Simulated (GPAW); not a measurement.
A computed Cu L₃-edge spectrum of one site in a crystal of Cu and Te, with its zero at a photon energy of about 929.2 eV (raw 937.7 eV, less 8.6 eV of added terms; uncertain by a few eV). Method: GPAW, LDA, excited-electron core hole (neutral cell) in a small cell, dipole transitions, broadening that rises with energy.

Energy from the lowest empty level; intensity scaled to a mean of 1 over the first 20 eV:

```tsv
E (eV)	intensity
-2.0	0.00
-1.4	0.00
-0.8	0.02
-0.2	0.30
0.4	0.79
1.0	0.45
1.6	0.22
2.2	0.29
2.8	0.39
3.4	0.50
4.0	0.59
4.6	0.74
5.2	0.94
5.8	1.05
6.4	1.15
7.0	1.07
7.6	0.97
8.2	0.97
8.8	0.99
9.4	1.04
10.0	1.10
10.6	1.13
11.2	1.14
11.8	1.19
12.4	1.27
13.0	1.33
13.6	1.32
14.2	1.24
14.8	1.17
15.4	1.16
16.0	1.20
16.6	1.25
17.2	1.30
17.8	1.30
18.4	1.28
19.0	1.26
19.6	1.26
20.2	1.29
20.8	1.34
21.4	1.39
22.0	1.43
22.6	1.45
23.2	1.46
23.8	1.47
24.4	1.48
25.0	1.48
25.6	1.47
26.2	1.46
26.8	1.45
27.4	1.45
28.0	1.45
28.6	1.45
29.2	1.45
29.8	1.43
30.4	1.41
```

Question: Which coordination does this site have?

At an L edge the dipole rule selects empty d and s states; the absorber's d shell is nominally full, so the onset shows only d character mixed into the empty bands. It is atom 2 of CuTe (Immm), with 2 Te at 2.64 Å and 4 Te at 2.80 Å (distorted octahedral, site symmetry mmm). Its main maxima below 30 eV lie at 0.4 eV (0.79), 6.5 eV (1.15), 13.2 eV (1.34), 17.6 eV (1.31) and 24.7 eV (1.48). A near-edge spectrum doesn't fix the structure by itself; it is matched against candidates. Only the L₃ part is meant: spin–orbit coupling of the core level isn't computed and the L₂ copy isn't added. The primitive cell holds an odd number of electrons, so a spin-paired run has to come out metallic; that is right for a metal, but some such compounds are magnetic or distorted insulators. The mesh is coarse (0.33 Å⁻¹ between points), so small maxima may be mesh ripples. Lifetime broadening is put in by hand, and intensities beyond about 20 eV depend on it and on the partial waves. The structure is a computed Materials Project entry and may be a hypothetical form.

What the underlying runs cost (GPAW, LDA, CuTe, cutoff 430 eV), all on 4 MPI ranks of Intel Xeon Platinum 8559C (Emerald Rapids), shared host:

| run | atoms | k-mesh | spectrum's k-mesh | empty bands | core hole | wall time |
| --- | --- | --- | --- | --- | --- | --- |
| SCF | 2 | 9×9×9 | – | – | – | 12 s |
| core-level spectrum | 12 | 3×3×3 | 3×4×4 | 151 | XCH | 3 min |

[Banner, clock and machine lines of the logs are left out without a mark of their own.]

[Logs are printed without paths, hosts, clocks, repeated set-up lines and the standing remarks that a program may print on its own settings, such as how far it seeks lower states.]

[Hosts, paths, dates, database ids (printed as entryN), source tags and the programs' standing remarks are cut or masked in the printed files.]

[Lists of maxima count a maximum above −3 eV only where it reaches 4 % of the highest in the window and stands out from its surroundings by 2 % of it (1.5 % where it reaches 55 %); shoulders and weaker maxima are passed over, and of the rest the first, up to two pre-edge ones and the few strongest are named.]
